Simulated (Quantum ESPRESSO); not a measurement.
# RbCl (Fm-3m): thermal conductivity from displaced supercells, part 4 of 7

How well does the lattice of RbCl conduct heat, and how do the transport settings change the answer?

Measurements to reproduce:
- thermal conductivity 2.8 W/m/K near room temperature (given in “Combining the AFLOW GIBBS and Elastic Libraries to efficiently and robustly screen thermo-mechanical properties of solids”, 2017, arXiv:1611.05714)

Quantum ESPRESSO 7.5; DFT LDA, scalar-relativistic, plane waves, GBRV ultrasoft pseudopotentials.

So far. Step 3 (Relaxation): After the last step pw.x solved the final cell once more on a basis chosen for it, which moves the energy without moving the atoms. Step 4 (Ground state at this cell): On a basis chosen for the relaxed cell the pressure is 0.001 GPa, small enough for phonons. The relaxed cell has a = 6.374 Å (conventional setting).

The database entry behind the starting cell differs from later determinations by our own check (about 0.5 % short), so it need not match the best structure at ambient conditions.

## Step 5: Born charges and dielectric tensor

In a polar crystal the Born charges and ε∞ give the long-range dipole term that a finite supercell misses. They are those of this k-mesh and were not tested on a denser one; where the gap is small they converge slowly, and the LO modes with them.

ph.in

```
phonons
 &inputph
    prefix='x',
    outdir='./tmp',
    fildyn='x.dyn',
    tr2_ph=1.0d-18,
    epsil=.true.,
 /
0.000000000 0.000000000 0.000000000
```

scf.in

```
 &control
    calculation='scf',
    prefix='x',
    outdir='./tmp',
    pseudo_dir='./pseudo',
    tprnfor=.true.,
    tstress=.true.,
 /
 &system
    ibrav=0,
    nat=2,
    ntyp=2,
    ecutwfc=40.0,
    ecutrho=240.0,
    occupations='fixed',
    nbnd=10,
 /
 &electrons
    conv_thr=1.0d-12,
    mixing_beta=0.7,
    electron_maxstep=100,
 /
ATOMIC_SPECIES
 Rb     85.4678  Rb.upf
 Cl     35.4500  Cl.upf
CELL_PARAMETERS angstrom
     0.000000000    3.187135448    3.187135448
     3.187135448    0.000000000    3.187135448
     3.187135448    3.187135448    0.000000000
ATOMIC_POSITIONS crystal
 Rb     0.000000000   0.000000000   0.000000000
 Cl     0.500000000   0.500000000   0.500000000
K_POINTS automatic
 8 8 8 0 0 0
```

Launch:

```console
OMP_NUM_THREADS=1 mpirun -n 8 ph.x -nk 8 -in ph.in > ph.out
```

Output:

```text
[banner, memory and clock lines left out]
Program PHONON v.7.5

     ./tmp/x.save/

     IMPORTANT: XC functional enforced from input :
     Exchange-correlation= PZ
                           (   1   1   0   0   0   0   0)
     Any further DFT definition will be discarded
     Please, verify this is what you really want

     G-vector sticks info

     negative rho (up, down):  7.793E-02 0.000E+00
     Reading collected, re-writing distributed wavefunctions in ./tmp/

     Number and degeneracy of irreps per q-point
       N         xq(1)         xq(2)         xq(3)   N irreps
       1   0.000000000   0.000000000   0.000000000       2
        3   3

     Calculation of q =    0.0000000   0.0000000   0.0000000

     phonons

     bravais-lattice index     =            0
     lattice parameter (alat)  =       8.5175  a.u.
     unit-cell volume          =     436.9464 (a.u.)^3
     number of atoms/cell      =            2
     number of atomic types    =            2
     kinetic-energy cut-off    =      40.0000  Ry
     charge density cut-off    =     240.0000  Ry
     convergence threshold     =      1.0E-18
     beta                      =       0.7000
     number of iterations used =            4
     Exchange-correlation= PZ
                           (   1   1   0   0   0   0   0)

     celldm(1)=    8.51754  celldm(2)=    0.00000  celldm(3)=    0.00000
     celldm(4)=    0.00000  celldm(5)=    0.00000  celldm(6)=    0.00000

     crystal axes: (cart. coord. in units of alat)
               a(1) = (  0.0000  0.7071  0.7071 )
               a(2) = (  0.7071  0.0000  0.7071 )
               a(3) = (  0.7071  0.7071  0.0000 )

     reciprocal axes: (cart. coord. in units 2 pi/alat)
               b(1) = ( -0.7071  0.7071  0.7071 )
               b(2) = (  0.7071 -0.7071  0.7071 )
               b(3) = (  0.7071  0.7071 -0.7071 )

     Atoms inside the unit cell:

     Cartesian axes

     site n.  atom      mass           positions (alat units)
        1  Rb     85.4678   tau(    1) = (    0.00000    0.00000    0.00000  )
        2  Cl     35.4500   tau(    2) = (    0.70711    0.70711    0.70711  )

     Computing dynamical matrix for
                    q = (   0.0000000   0.0000000   0.0000000 )

     49 Sym.Ops. (with q -> -q+G )

     G cutoff =  441.0423  (  27317 G-vectors)     FFT grid: ( 45, 45, 45)
     G cutoff =  294.0282  (  15065 G-vectors)  smooth grid: ( 36, 36, 36)
     number of k points=    29
                       cart. coord. in units 2pi/alat
        k(    1) = (   0.0000000   0.0000000   0.0000000), wk =   0.0039062
        k(    2) = (   0.0883883   0.0883883  -0.0883883), wk =   0.0312500
        k(    3) = (   0.1767767   0.1767767  -0.1767767), wk =   0.0312500
        k(    4) = (   0.2651650   0.2651650  -0.2651650), wk =   0.0312500
        k(    5) = (  -0.3535534  -0.3535534   0.3535534), wk =   0.0156250
        k(    6) = (   0.1767767   0.0000000   0.0000000), wk =   0.0234375
        k(    7) = (   0.2651650   0.0883883  -0.0883883), wk =   0.0937500
        k(    8) = (   0.3535534   0.1767767  -0.1767767), wk =   0.0937500
        k(    9) = (  -0.2651650  -0.4419417   0.4419417), wk =   0.0937500
        k(   10) = (  -0.1767767  -0.3535534   0.3535534), wk =   0.0937500
        k(   11) = (  -0.0883883  -0.2651650   0.2651650), wk =   0.0937500
        k(   12) = (   0.0000000  -0.1767767   0.1767767), wk =   0.0468750
        k(   13) = (   0.3535534   0.0000000   0.0000000), wk =   0.0234375
        k(   14) = (   0.4419417   0.0883883  -0.0883883), wk =   0.0937500
        k(   15) = (  -0.1767767  -0.5303301   0.5303301), wk =   0.0937500
        k(   16) = (  -0.0883883  -0.4419417   0.4419417), wk =   0.0937500
[...]
k(   22) = (   0.3535534   0.1767767   0.0000000), wk =   0.0937500
        k(   23) = (  -0.2651650  -0.4419417   0.6187184), wk =   0.1875000
        k(   24) = (  -0.1767767  -0.3535534   0.5303301), wk =   0.0937500
        k(   25) = (  -0.1767767  -0.5303301   0.7071068), wk =   0.0937500
        k(   26) = (  -0.0883883  -0.4419417   0.6187184), wk =   0.1875000
        k(   27) = (   0.0000000  -0.3535534   0.5303301), wk =   0.0937500
        k(   28) = (  -0.7071068   0.1767767  -0.0000000), wk =   0.0468750
        k(   29) = (  -0.7071068   0.3535534   0.0000000), wk =   0.0234375

     PseudoPot. # 1 for Rb read from file:
     ./pseudo/Rb.upf
     Pseudo is Ultrasoft + core correction, Zval =  9.0
     Using radial grid of  881 points,  6 beta functions with:
                l(1) =   0
                l(2) =   0
                l(3) =   1
                l(4) =   1
                l(5) =   2
                l(6) =   2
     Q(r) pseudized with  8 coefficients,  rinner =    1.900   1.900   1.900
                                                       1.900   1.900

     PseudoPot. # 2 for Cl read from file:
     ./pseudo/Cl.upf
     Pseudo is Ultrasoft + core correction, Zval =  7.0
     Using radial grid of  909 points,  6 beta functions with:
                l(1) =   0
                l(2) =   0
                l(3) =   1
                l(4) =   1
                l(5) =   2
                l(6) =   2
     Q(r) pseudized with  8 coefficients,  rinner =    1.300   1.300   1.300
                                                       1.300   1.300

     Mode symmetry, O_h (m-3m)  point group:

     Electric field:
     Dielectric constant
     Born effective charges as d Force / d E

     Atomic displacements:
     There are    2 irreducible representations

     Representation     1      3 modes -  To be done

     Representation     2      3 modes -  To be done

     Alpha used in Ewald sum =   2.4000

     negative rho (up, down):  7.793E-02 0.000E+00

     Electric Fields Calculation

      thresh= 1.000E-02 alpha_mix =  0.700 |ddv_scf|^2 =  9.353E-08

      thresh= 3.058E-05 alpha_mix =  0.700 |ddv_scf|^2 =  9.940E-09

      thresh= 9.970E-06 alpha_mix =  0.700 |ddv_scf|^2 =  1.583E-10

      thresh= 1.258E-06 alpha_mix =  0.700 |ddv_scf|^2 =  9.792E-12

      thresh= 3.129E-07 alpha_mix =  0.700 |ddv_scf|^2 =  1.945E-13

      thresh= 4.410E-08 alpha_mix =  0.700 |ddv_scf|^2 =  1.129E-16

      thresh= 1.062E-09 alpha_mix =  0.700 |ddv_scf|^2 =  4.240E-18

      thresh= 2.059E-10 alpha_mix =  0.700 |ddv_scf|^2 =  3.095E-20

     End of electric fields calculation

          Dielectric constant in cartesian axis

          (       2.523178462       0.000000000      -0.000000000 )
          (       0.000000000       2.523178462       0.000000000 )
          (      -0.000000000       0.000000000       2.523178462 )

          Effective charges (d Force / dE) in cartesian axis without acoustic sum rule applied (asr)

           atom    1  Rb    Mean Z*:        1.15729
      Ex  (        1.15729        0.00000        0.00000 )
      Ey  (        0.00000        1.15729       -0.00000 )
      Ez  (        0.00000       -0.00000        1.15729 )
           atom    2  Cl    Mean Z*:       -1.15835
      Ex  (       -1.15835        0.00000       -0.00000 )
      Ey  (        0.00000       -1.15835       -0.00000 )
      Ez  (       -0.00000       -0.00000       -1.15835 )

          Effective charges Sum: Mean:       -0.00106
             -0.00106        0.00000       -0.00000
              0.00000       -0.00106       -0.00000
             -0.00000       -0.00000       -0.00106

          Effective charges (d Force / dE) in cartesian axis with asr applied:
           atom    1  Rb    Mean Z*:        1.15782
      E*x (        1.15782       -0.00000        0.00000 )
      E*y (       -0.00000        1.15782        0.00000 )
      E*z (        0.00000       -0.00000        1.15782 )
           atom    2  Cl    Mean Z*:       -1.15782
      E*x (       -1.15782        0.00000       -0.00000 )
      E*y (        0.00000       -1.15782       -0.00000 )
      E*z (       -0.00000        0.00000       -1.15782 )

     Representation #   1 modes #   1   2   3

     Self-consistent Calculation

      thresh= 1.000E-02 alpha_mix =  0.700 |ddv_scf|^2 =  2.305E-07

      thresh= 4.801E-05 alpha_mix =  0.700 |ddv_scf|^2 =  3.762E-08

      thresh= 1.940E-05 alpha_mix =  0.700 |ddv_scf|^2 =  2.178E-10

      thresh= 1.476E-06 alpha_mix =  0.700 |ddv_scf|^2 =  5.552E-12

      thresh= 2.356E-07 alpha_mix =  0.700 |ddv_scf|^2 =  2.386E-13

      thresh= 4.885E-08 alpha_mix =  0.700 |ddv_scf|^2 =  2.224E-16

      thresh= 1.491E-09 alpha_mix =  0.700 |ddv_scf|^2 =  7.864E-18

      thresh= 2.804E-10 alpha_mix =  0.700 |ddv_scf|^2 =  1.773E-20

     End of self-consistent calculation

     Convergence has been achieved

     Representation #   2 modes #   4   5   6

     Self-consistent Calculation

      thresh= 1.000E-02 alpha_mix =  0.700 |ddv_scf|^2 =  2.675E-07

      thresh= 5.172E-05 alpha_mix =  0.700 |ddv_scf|^2 =  2.739E-08

      thresh= 1.655E-05 alpha_mix =  0.700 |ddv_scf|^2 =  3.359E-10

      thresh= 1.833E-06 alpha_mix =  0.700 |ddv_scf|^2 =  1.310E-11

      thresh= 3.619E-07 alpha_mix =  0.700 |ddv_scf|^2 =  1.675E-13

      thresh= 4.092E-08 alpha_mix =  0.700 |ddv_scf|^2 =  3.105E-16

      thresh= 1.762E-09 alpha_mix =  0.700 |ddv_scf|^2 =  1.532E-17

      thresh= 3.914E-10 alpha_mix =  0.700 |ddv_scf|^2 =  3.751E-20

     End of self-consistent calculation

     Convergence has been achieved

     Number of q in the star =    1
     List of q in the star:
          1   0.000000000   0.000000000   0.000000000

          Dielectric constant in cartesian axis

          (       2.523178462       0.000000000      -0.000000000 )
          (       0.000000000       2.523178462       0.000000000 )
          (      -0.000000000       0.000000000       2.523178462 )

          Effective charges (d Force / dE) in cartesian axis without acoustic sum rule applied (asr)

           atom    1  Rb    Mean Z*:        1.15729
      Ex  (        1.15729        0.00000        0.00000 )
      Ey  (        0.00000        1.15729       -0.00000 )
      Ez  (        0.00000       -0.00000        1.15729 )
           atom    2  Cl    Mean Z*:       -1.15835
      Ex  (       -1.15835        0.00000       -0.00000 )
      Ey  (        0.00000       -1.15835       -0.00000 )
      Ez  (       -0.00000       -0.00000       -1.15835 )

          Effective charges Sum: Mean:       -0.00106
             -0.00106        0.00000       -0.00000
              0.00000       -0.00106       -0.00000
             -0.00000       -0.00000       -0.00106

          Effective charges (d Force / dE) in cartesian axis with asr applied:
           atom    1  Rb    Mean Z*:        1.15782
      E*x (        1.15782       -0.00000        0.00000 )
      E*y (       -0.00000        1.15782        0.00000 )
      E*z (        0.00000       -0.00000        1.15782 )
           atom    2  Cl    Mean Z*:       -1.15782
      E*x (       -1.15782        0.00000       -0.00000 )
      E*y (        0.00000       -1.15782       -0.00000 )
      E*z (       -0.00000        0.00000       -1.15782 )

     Diagonalizing the dynamical matrix

     q = (    0.000000000   0.000000000   0.000000000 )

 **************************************************************************
     freq (    1) =      -0.205338 [THz] =      -6.849333 [cm-1]
     freq (    2) =      -0.205338 [THz] =      -6.849333 [cm-1]
     freq (    3) =      -0.205338 [THz] =      -6.849333 [cm-1]
     freq (    4) =       3.958744 [THz] =     132.049494 [cm-1]
     freq (    5) =       3.958744 [THz] =     132.049494 [cm-1]
     freq (    6) =       3.958744 [THz] =     132.049494 [cm-1]
 **************************************************************************

     Mode symmetry, O_h (m-3m)  point group:

     freq (   1-   3) =         -6.8  [cm-1]   --> T_1u G_15  G_4- I
     freq (   4-   6) =        132.0  [cm-1]   --> T_1u G_15  G_4- I
```

Wall time 45 s (8 MPI ranks of Arm Neoverse V2, shared host).

Numbers from this step:

```
Γ frequencies : -6.85, -6.85, -6.85, 132.1, 132.1, 132.1 cm⁻¹ (negative: imaginary)
Γ symmetry    : T_1u G_15 G_4- I, T_1u G_15 G_4- I, T_1u G_15 G_4- I, T_1u G_15 G_4- I, T_1u G_15 G_4- I, T_1u G_15 G_4- I
```

ε∞:

```
2.52 0.00 0.00
0.00 2.52 0.00
0.00 0.00 2.52
```

Born charge (rows field, columns displacement), before the sum rule (e), principal values of the symmetric part by kind of site:

```
atom  atoms with these values    low  middle   high   mean
 Rb1                        1   1.16    1.16   1.16   1.16
 Cl2                        1  -1.16   -1.16  -1.16  -1.16
```

In full for Rb1:

```
1.16 0.00 0.00
0.00 1.16 0.00
0.00 0.00 1.16
```

The Born charges sum to zero within 0.0011 e; the rest is removed before use. Acoustic frequencies in this log differ from zero by the error of the sum rule, which ph.x does not impose.

(Continued in part 5 of 7.)

[Logs are printed without paths, hosts, clocks, repeated set-up lines and the standing remarks that a program may print on its own settings, such as how far it seeks lower states.]

[Hosts, paths, dates, database ids (printed as entryN), source tags and the programs' standing remarks are cut or masked in the printed files.]

[A step with changed settings may run another functional than the one named; its input shows which.]

[Of the runs on displaced cells, only some may be shown.]
